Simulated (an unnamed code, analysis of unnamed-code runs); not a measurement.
# A hop of F in BaSnF6 (R-3), charge 0

Aim: the barrier of one jump in BaSnF6 (R-3) at charge 0: F_i by the interstitialcy path. The model is a cell of 64 host atoms with 1 F put in; F is the atom that moves.

Calculated with the unnamed code; plane-wave PAW DFT, PBEsol; nudged elastic band between two relaxed defect structures.

This is a report of a sequence of runs, with most program output left out.

**1. Set-up**

The cell holds 65 atoms: 8 Ba, 8 Sn and 49 F. Its edges and angles: a = 9.874 Å, b = 9.874 Å, c = 9.874 Å, α = 97.5°, β = 97.5°, γ = 97.5°. It derives from BaSnF6 (space group R-3). Nearest the centre at fractional (0.327, 0.223, 0.058): F65 at 0.98 Å, F4 at 1.05 Å, Sn2 at 2.13 Å, F13 at 2.14 Å, F7 at 2.25 Å, F14 at 2.43 Å, F40 at 2.52 Å, F8 at 2.70 Å.

The cell's shortest repeat is 9.9 Å.

**2. Relaxation of the start point, charge 0**

A barrier is counted from a minimum, so both ends are relaxed first. Small random displacements break the symmetry of the ideal sites, so that the defect can distort if it gains by it. The cell holds an odd number of electrons, so the run is spin-polarised with the moment held at 1 μB.

q0_M1.start/input.yaml reads:

```yaml
crystal:
  lattice:
    - [7.42103037, 4.28453385, 4.90544117]
    - [-7.42103037, 4.28453385, 4.90544117]
    - [0.0, -8.5690678, 4.90544108]
  atoms:
    - { symbol: Ba, position: [0.0, 0.0, 0.0] }
    - { symbol: Sn, position: [0.25, 0.25, 0.25] }
    - { symbol: F, position: [0.12931009, 0.08510927, 0.28427488] }
    - { symbol: F, position: [0.28427488, 0.12931009, 0.08510927] }
    - { symbol: F, position: [0.41489073, 0.21572512, 0.37068991] }
    - { symbol: F, position: [0.21572512, 0.37068991, 0.41489073] }
    - { symbol: F, position: [0.37068991, 0.41489073, 0.21572512] }
    - { symbol: F, position: [0.08510927, 0.28427488, 0.12931009] }
[... 53 atom lines left out ...]
    - { symbol: F, position: [0.71572512, 0.87068991, 0.91489073] }
    - { symbol: F, position: [0.87068991, 0.91489073, 0.71572512] }
    - { symbol: F, position: [0.58510927, 0.78427488, 0.62931009] }
    - { symbol: F, position: [0.369532, 0.310699, 0.035007] }
basis:
  ecutwfc: 420
  xc_grid: 2
hamiltonian:
  xc: pbesol
kpoints:
  mp_grid: { grid: [1, 1, 1], shift: [0.25, 0.25, 0.25] }
magnetization:
  spin_polarized: true
  initial_magnetization: 1
  spin_locking: { lock_magnetization: hard }
scf:
  occupations: { method: fixed }
  max_iter: 120
output:
  forces: true
relax:
  f_tol: 0.02
  max_steps: 70
  random_displacement: { amplitude: 0.03, seed: 917 }
```

Launch:

```sh
$ dft run input.yaml --threads 32 --pin off --max-ram 84787MiB --backend cuda --events-out ev --progress --plain --runs-dir out --max-vram 78GiB
```

Elapsed: 9.8 s, on 1 × NVIDIA GB200 with 32 threads of Arm Neoverse V2, shared host; peak memory 1.4 GiB; 41 s of CPU time.

Step by step:

```
step  energy less that of the first step (eV)  largest force component (eV/Å)
   1                                   0.0000                          2.1233
   2                                  -1.4635                          0.8019
   3                                  -1.7436                          0.3182
   4                                  -1.8582                          0.2335
   5                                  -1.9171                          0.2851
   6                                  -1.9556                          0.2359
   7                                  -2.0377                          0.1826
   8                                  -2.0483                          0.6736
   9                                  -2.0745                          0.3891
  10                                  -2.1015                          0.0925
  11                                  -2.1047                          0.0679
  12                                  -2.1070                          0.0235
  13                                  -2.1076                          0.0189
```

The atoms that moved most (Å, from the sites as typed, ahead of the random displacement):

```
atom      dx      dy      dz  length
  F7  -0.638  -0.484   0.360   0.878
 F65  -0.247  -0.595   0.550   0.847
  F6  -0.004  -0.233  -0.204   0.310
  F4   0.066  -0.226  -0.163   0.286
 F40   0.128   0.165  -0.012   0.209
Ba49   0.021   0.196   0.016   0.198
 F14  -0.118   0.065  -0.128   0.186
  F5  -0.082   0.113   0.041   0.145
```

Neighbours of F65 at the end:

| atom | distance (Å) |
| --- | --- |
| F7 | 1.944 |
| Sn2 | 2.108 |
| F4 | 2.377 |
| F40 | 2.445 |
| F14 | 2.602 |
| Ba49 | 2.614 |
| F13 | 2.693 |
| F8 | 2.796 |
| F5 | 2.815 |

This step gave:

```
free energy                                                                                       : -133780.3267 eV
total moment                                                                                      : 1 μB
integral of the absolute spin density                                                             : 1.107 μB
spin contamination                                                                                : 0.002123
r.m.s. move of the farther half of the atoms                                                      : 0.04923 Å
largest move from the ideal geometry of this structure, a common shift of the far atoms taken out : 0.9045 Å
```

The relaxation gained 2.108 eV and ended with a largest force component of 0.019 eV/Å.

**3. Relaxation of the end point, charge 0**

The end point is relaxed in the same cell and settings, so that the two energies compare. Atoms more than 3.2 Å from the middle of the hop start where the first relaxation left them, the nearer ones on or close to their ideal places, with small random displacements.

q0_M1.end/input.yaml reads:

```yaml
crystal:
  lattice:
    - [7.42103037, 4.28453385, 4.90544117]
    - [-7.42103037, 4.28453385, 4.90544117]
    - [0.0, -8.5690678, 4.90544108]
  atoms:
    - { symbol: Ba, position: [0.00022283, -0.00340832, 0.00163329] }
    - { symbol: Sn, position: [0.25, 0.25, 0.25] }
[... 1 atom line left out ...]
    - { symbol: F, position: [0.1893, -0.035, 0.1305] }
    - { symbol: F, position: [0.41489073, 0.21572512, 0.37068991] }
[... 1 atom line left out ...]
    - { symbol: F, position: [0.37068991, 0.41489073, 0.21572512] }
    - { symbol: F, position: [0.08510927, 0.28427488, 0.12931009] }
[... 1 atom line left out ...]
    - { symbol: Sn, position: [0.25, 0.25, 0.75] }
    - { symbol: F, position: [0.12931009, 0.08510927, 0.78427488] }
[... 1 atom line left out ...]
    - { symbol: F, position: [0.41489073, 0.21572512, 0.87068991] }
    - { symbol: F, position: [0.21572512, 0.37068991, 0.91489073] }
[... 18 atom lines left out ...]
    - { symbol: Ba, position: [0.5, 0.0, 0.0] }
[... 6 atom lines left out ...]
    - { symbol: F, position: [0.58510927, 0.28427488, 0.12931009] }
[... 24 atom lines left out ...]
    - { symbol: F, position: [0.284689, 0.135119, 0.08194] }
basis:
  ecutwfc: 420
  xc_grid: 2
hamiltonian:
  xc: pbesol
kpoints:
  mp_grid: { grid: [1, 1, 1], shift: [0.25, 0.25, 0.25] }
magnetization:
  spin_polarized: true
  initial_magnetization: 1
  spin_locking: { lock_magnetization: hard }
scf:
  occupations: { method: fixed }
  max_iter: 120
output:
  forces: true
relax:
  f_tol: 0.02
  max_steps: 70
  random_displacement: { amplitude: 0.01, seed: 917 }
```

Elapsed: 9.7 s, on 1 × NVIDIA GB200 with 32 threads; peak memory 1.5 GiB.

Relaxation path:

```csv
step,energy less that of the first step (eV),largest force component (eV/Å)
1,0.0000,2.0299
2,-1.2393,0.7713
3,-1.6210,0.3002
4,-1.7846,0.2293
5,-1.8377,0.2200
6,-1.8953,0.2917
7,-1.9123,0.1491
8,-1.9215,0.1192
9,-1.9257,0.0541
10,-1.9276,0.0176
11,-1.9276,0.0177
12,-1.9282,0.0234
13,-1.9285,0.0231
14,-1.9287,0.0132
15,-1.9287,0.0132
16,-1.9289,0.0110
17,-1.9290,0.0165
```

The atoms that moved most (Å, from the sites as typed, ahead of the random displacement):

| atom | dx | dy | dz | length |
| --- | --- | --- | --- | --- |
| F24 | 0.083 | -0.872 | -0.375 | 0.953 |
| F4 | 0.415 | -0.512 | -0.614 | 0.901 |
| F19 | 0.303 | -0.108 | 0.211 | 0.384 |
| F6 | 0.085 | 0.227 | 0.274 | 0.366 |
| Ba1 | -0.190 | 0.141 | -0.004 | 0.236 |
| F30 | -0.116 | 0.195 | 0.041 | 0.231 |
| F23 | 0.173 | -0.046 | 0.124 | 0.217 |
| F20 | -0.163 | -0.019 | -0.077 | 0.181 |

Neighbours of F65 at the end:

```csv
atom,distance (Å)
Sn2,1.985
F8,2.683
F3,2.740
F4,2.741
Ba33,2.784
F30,2.784
F13,2.814
F5,2.863
```

Read from the output:

```
free energy                                                                                       : -133780.3273 eV
total moment                                                                                      : 1 μB
integral of the absolute spin density                                                             : 1.107 μB
spin contamination                                                                                : 0.002107
r.m.s. move of the farther half of the atoms                                                      : 0.1730 Å
largest move from the ideal geometry of this structure, a common shift of the far atoms taken out : 0.9440 Å
```

The relaxation gained 1.929 eV and ended with a largest force component of 0.017 eV/Å. The end lies within 1 meV of the start.

**4. Nudged elastic band, charge 0**

5 movable images are laid between the ends on a pair-potential path, which keeps atoms from colliding in the first guess. Each image feels the true force across the path and a spring force along it. The highest image is set to climb to the top of the path.

This step: plane-wave PAW DFT, PBEsol; nudged elastic band between two relaxed defect structures.

q0_M1.neb/input.yaml reads:

```yaml
crystal:
  lattice:
    - [7.42103037, 4.28453385, 4.90544117]
    - [-7.42103037, 4.28453385, 4.90544117]
    - [0.0, -8.5690678, 4.90544108]
  atoms:
    - { symbol: Ba, position: [0.00187863, -0.00395063, -0.00028483] }
    - { symbol: Sn, position: [0.243612, 0.24756426, 0.24972257] }
    - { symbol: F, position: [0.12441834, 0.08221274, 0.2863149] }
    - { symbol: F, position: [0.26871957, 0.10502032, 0.09171764] }
    - { symbol: F, position: [0.41640514, 0.2283739, 0.36474821] }
    - { symbol: F, position: [0.19240662, 0.34801142, 0.4192814] }
    - { symbol: F, position: [0.33315716, 0.46342602, 0.2779116] }
    - { symbol: F, position: [0.08346846, 0.28287071, 0.12587191] }
    - { symbol: Ba, position: [0.00074999, -0.00220025, 0.49649301] }
    - { symbol: Sn, position: [0.24693475, 0.24818863, 0.74672198] }
    - { symbol: F, position: [0.13292414, 0.07997281, 0.78253515] }
    - { symbol: F, position: [0.28770923, 0.13095047, 0.58271363] }
    - { symbol: F, position: [0.40998345, 0.21644137, 0.87229478] }
    - { symbol: F, position: [0.20144825, 0.37247373, 0.90119269] }
    - { symbol: F, position: [0.37080084, 0.41264118, 0.7133131] }
    - { symbol: F, position: [0.0782248, 0.27483335, 0.62745388] }
    - { symbol: Ba, position: [0.00227588, 0.50110067, -0.00202308] }
    - { symbol: Sn, position: [0.25413443, 0.74892921, 0.2504352] }
    - { symbol: F, position: [0.12568885, 0.59030412, 0.28631611] }
    - { symbol: F, position: [0.28978326, 0.627835, 0.08634947] }
    - { symbol: F, position: [0.41946094, 0.72437832, 0.37696355] }
    - { symbol: F, position: [0.21677633, 0.87231609, 0.41227102] }
    - { symbol: F, position: [0.37640899, 0.91293691, 0.21622096] }
    - { symbol: F, position: [0.09086822, 0.78299514, 0.12636714] }
    - { symbol: Ba, position: [-0.00088453, 0.49734107, 0.49844888] }
    - { symbol: Sn, position: [0.25094042, 0.74898374, 0.74368408] }
    - { symbol: F, position: [0.12842053, 0.58591118, 0.77868734] }
    - { symbol: F, position: [0.2855949, 0.62571864, 0.58075422] }
    - { symbol: F, position: [0.41699077, 0.714023, 0.86312094] }
    - { symbol: F, position: [0.21871145, 0.86674213, 0.91065329] }
    - { symbol: F, position: [0.37144132, 0.91415535, 0.71037776] }
    - { symbol: F, position: [0.08582405, 0.78322888, 0.62364054] }
    - { symbol: Ba, position: [0.49818785, 0.0003884, -0.00116118] }
    - { symbol: Sn, position: [0.75447505, 0.24764248, 0.24654742] }
    - { symbol: F, position: [0.62702509, 0.08675991, 0.28020958] }
    - { symbol: F, position: [0.79296952, 0.12338097, 0.08636414] }
    - { symbol: F, position: [0.91327676, 0.21174449, 0.37242327] }
    - { symbol: F, position: [0.71620406, 0.37014032, 0.40932885] }
    - { symbol: F, position: [0.87676017, 0.41310653, 0.21549355] }
    - { symbol: F, position: [0.59919654, 0.28126104, 0.11571886] }
    - { symbol: Ba, position: [0.50028794, 0.00110913, 0.49717133] }
    - { symbol: Sn, position: [0.75280941, 0.24766616, 0.74770058] }
    - { symbol: F, position: [0.62884338, 0.08708527, 0.78589618] }
    - { symbol: F, position: [0.7808493, 0.12449769, 0.58222033] }
    - { symbol: F, position: [0.91635403, 0.21278562, 0.86806275] }
    - { symbol: F, position: [0.72162724, 0.37416226, 0.91003842] }
    - { symbol: F, position: [0.8710336, 0.41239436, 0.7097281] }
    - { symbol: F, position: [0.58716522, 0.28413326, 0.62857594] }
    - { symbol: Ba, position: [0.51001197, 0.50728137, -0.01413768] }
    - { symbol: Sn, position: [0.74811252, 0.74726372, 0.24859681] }
    - { symbol: F, position: [0.62401692, 0.58259215, 0.27879033] }
    - { symbol: F, position: [0.78482142, 0.62767616, 0.08339209] }
    - { symbol: F, position: [0.91074513, 0.71092165, 0.36996468] }
    - { symbol: F, position: [0.71369056, 0.86932732, 0.41211574] }
    - { symbol: F, position: [0.87183519, 0.90991951, 0.21497072] }
    - { symbol: F, position: [0.58639809, 0.78340661, 0.12440249] }
    - { symbol: Ba, position: [0.5112523, 0.50203603, 0.50919691] }
    - { symbol: Sn, position: [0.75398115, 0.75416609, 0.74811409] }
    - { symbol: F, position: [0.63452508, 0.58636914, 0.78011706] }
    - { symbol: F, position: [0.78655962, 0.63180327, 0.58363588] }
    - { symbol: F, position: [0.91677859, 0.71684761, 0.8691679] }
    - { symbol: F, position: [0.71593759, 0.8703335, 0.91313291] }
    - { symbol: F, position: [0.8747288, 0.91814631, 0.71502246] }
    - { symbol: F, position: [0.58821559, 0.78724406, 0.62917093] }
    - { symbol: F, position: [0.3670329, 0.34152871, 0.11874907] }
basis:
  ecutwfc: 420
  xc_grid: 2
hamiltonian:
  xc: pbesol
kpoints:
  mp_grid: { grid: [1, 1, 1], shift: [0.25, 0.25, 0.25] }
magnetization:
  spin_polarized: true
  initial_magnetization: 1
  spin_locking: { lock_magnetization: hard }
scf:
  occupations: { method: fixed }
  max_iter: 120
output:
  forces: true
neb:
  images: 5
  f_tol: 0.04
  climbing: true
  initial_path: idpp
  max_iterations: 45
  order_check: false
  final_atoms:
    - { symbol: Ba, position: [-0.00440057, 0.01480648, -0.01214162] }
    - { symbol: Sn, position: [0.25409461, 0.25262464, 0.2503554] }
[... 1 atom line left out ...]
    - { symbol: F, position: [0.1585824, -0.12436381, 0.12604499] }
    - { symbol: F, position: [0.42212051, 0.21629306, 0.36425956] }
[... 1 atom line left out ...]
    - { symbol: F, position: [0.37189704, 0.41702727, 0.21100048] }
    - { symbol: F, position: [0.09007544, 0.28741142, 0.12673203] }
[... 1 atom line left out ...]
    - { symbol: Sn, position: [0.25457412, 0.25216761, 0.74425569] }
    - { symbol: F, position: [0.1280781, 0.08990462, 0.77547928] }
[... 1 atom line left out ...]
    - { symbol: F, position: [0.41528305, 0.21406457, 0.86810734] }
    - { symbol: F, position: [0.21814969, 0.37132083, 0.90996096] }
[... 18 atom lines left out ...]
    - { symbol: Ba, position: [0.50199608, 0.0014785, -0.00067554] }
[... 6 atom lines left out ...]
    - { symbol: F, position: [0.58849444, 0.28997362, 0.12590336] }
[... 24 atom lines left out ...]
    - { symbol: F, position: [0.28594465, 0.12810523, 0.0866888] }
```

Elapsed: 29 s, on 1 × NVIDIA GB200 with 32 threads; peak memory 2.6 GiB.

Images along the path:

```
image  path (Å)  energy (eV)       F4: x, y, z (Å)
    0     0.000       0.0000   1.215, 0.815, 2.283
    1     0.914       0.1000   1.300, 0.535, 2.144
    2     1.828       0.0930   1.304, 0.270, 2.030
    3     2.741       0.0610  1.250, -0.198, 2.026
    4     3.655       0.2400  1.589, -0.370, 1.548
    5     4.568       0.0600  1.945, -0.811, 1.200
    6     5.481       0.0000  2.100, -0.933, 0.786
```

Read from the output:

| Quantity | Value |
| --- | --- |
| free energy | -133780.0875 eV |
| total moment | 1 μB |
| integral of the absolute spin density | 1.111 μB |
| spin contamination | 0.002375 |
| barrier forward | 0.2392 eV |
| barrier backward | 0.2398 eV |
| end less start | -5.78e-4 eV |
| hop length | 2.123 Å |

Track of the atom that was set to move:

```csv
image,x (Å),y (Å),z (Å),nearest neighbour,distance (Å)
0,0.189,2.018,4.058,F,1.944
1,0.517,1.961,3.663,F,2.016
2,1.116,1.718,3.289,F,1.928
3,1.149,1.601,2.84,F,1.978
4,1.223,1.177,2.76,F,1.999
5,1.217,1.015,2.561,Sn,1.988
6,1.171,1.031,2.456,Sn,1.985
```

The band met its tolerance of 0.04 eV/Å after 11 iterations, with image 4 on top (the start counts as 0). F4, which moves farthest between the ends, has 1 Sn at 2.02 Å nearest at the start and 2 F at 2.00 to 2.18 Å at the top. The path has 2 maxima, and only the highest was climbed; it lies 0.18 eV above the dip at image 3.

**5. Single point at the start point, PBEsol, denser k-mesh**

Three single points on a mesh of more k-points (start, top, end) test the sampling. The start is shown; top and end are run alike.

This step: plane-wave PAW DFT, PBEsol; single point of a defect supercell on a structure of the PBEsol path.

q0_M1.start.mesh/input.yaml reads:

```yaml
crystal:
  lattice:
    - [7.42103037, 4.28453385, 4.90544117]
    - [-7.42103037, 4.28453385, 4.90544117]
    - [0.0, -8.5690678, 4.90544108]
  atoms:
    - { symbol: Ba, position: [0.00187863, -0.00395063, -0.00028483] }
    - { symbol: Sn, position: [0.243612, 0.24756426, 0.24972257] }
[... 1 atom line left out ...]
    - { symbol: F, position: [0.26871957, 0.10502032, 0.09171764] }
    - { symbol: F, position: [0.41640514, 0.2283739, 0.36474821] }
[... 1 atom line left out ...]
    - { symbol: F, position: [0.33315716, 0.46342602, 0.2779116] }
    - { symbol: F, position: [0.08346846, 0.28287071, 0.12587191] }
[... 1 atom line left out ...]
    - { symbol: Sn, position: [0.24693475, 0.24818863, 0.74672198] }
    - { symbol: F, position: [0.13292414, 0.07997281, 0.78253515] }
[... 1 atom line left out ...]
    - { symbol: F, position: [0.40998345, 0.21644137, 0.87229478] }
    - { symbol: F, position: [0.20144825, 0.37247373, 0.90119269] }
[... 18 atom lines left out ...]
    - { symbol: Ba, position: [0.49818785, 0.0003884, -0.00116118] }
[... 6 atom lines left out ...]
    - { symbol: F, position: [0.59919654, 0.28126104, 0.11571886] }
[... 24 atom lines left out ...]
    - { symbol: F, position: [0.3670329, 0.34152871, 0.11874907] }
basis:
  ecutwfc: 420
  xc_grid: 2
hamiltonian:
  xc: pbesol
kpoints:
  mp_grid: { grid: [2, 2, 2], shift: [0.5, 0.5, 0.5] }
magnetization:
  spin_polarized: true
  initial_magnetization: 1
  spin_locking: { lock_magnetization: hard }
scf:
  occupations: { method: fixed }
  max_iter: 120
output:
  forces: true
  eigenvalues: true
checkpoint:
  write: "../q0_M1.start.mesh.run"
  compress: false
  write_wavefunctions: false
  write_every: 100000
```

Run time: 2.2 s. Hardware: 1 × NVIDIA GB200 with 32 threads; peak memory 1.5 GiB; 11 s of CPU time.

Read from the output:

```
free energy                           : -133780.3318 eV
total moment                          : 1 μB
integral of the absolute spin density : 1.107 μB
spin contamination                    : 0.002123
```

**6. Barrier from single points, PBEsol, denser k-mesh**

Analysis of the runs above: barrier from PBEsol single points on the PBEsol path.

It gives:

```
barrier forward  : 0.2391 eV
barrier backward : 0.2397 eV
end less start   : -5.30e-4 eV
```

This gives 0.239 eV against the band's 0.239 eV (backward 0.240 against 0.240 eV). This mesh holds only the band's own point and its sign variants, so it tests the average over those and no finer sampling.

(Continued in part 2 of 2.)

[Logs are printed without paths, hosts, clocks, repeated set-up lines and the standing remarks that a program may print on its own settings, such as how far it seeks lower states.]

[Hosts, paths, dates, database ids (printed as entryN), source tags and the programs' standing remarks are cut or masked in the printed files.]
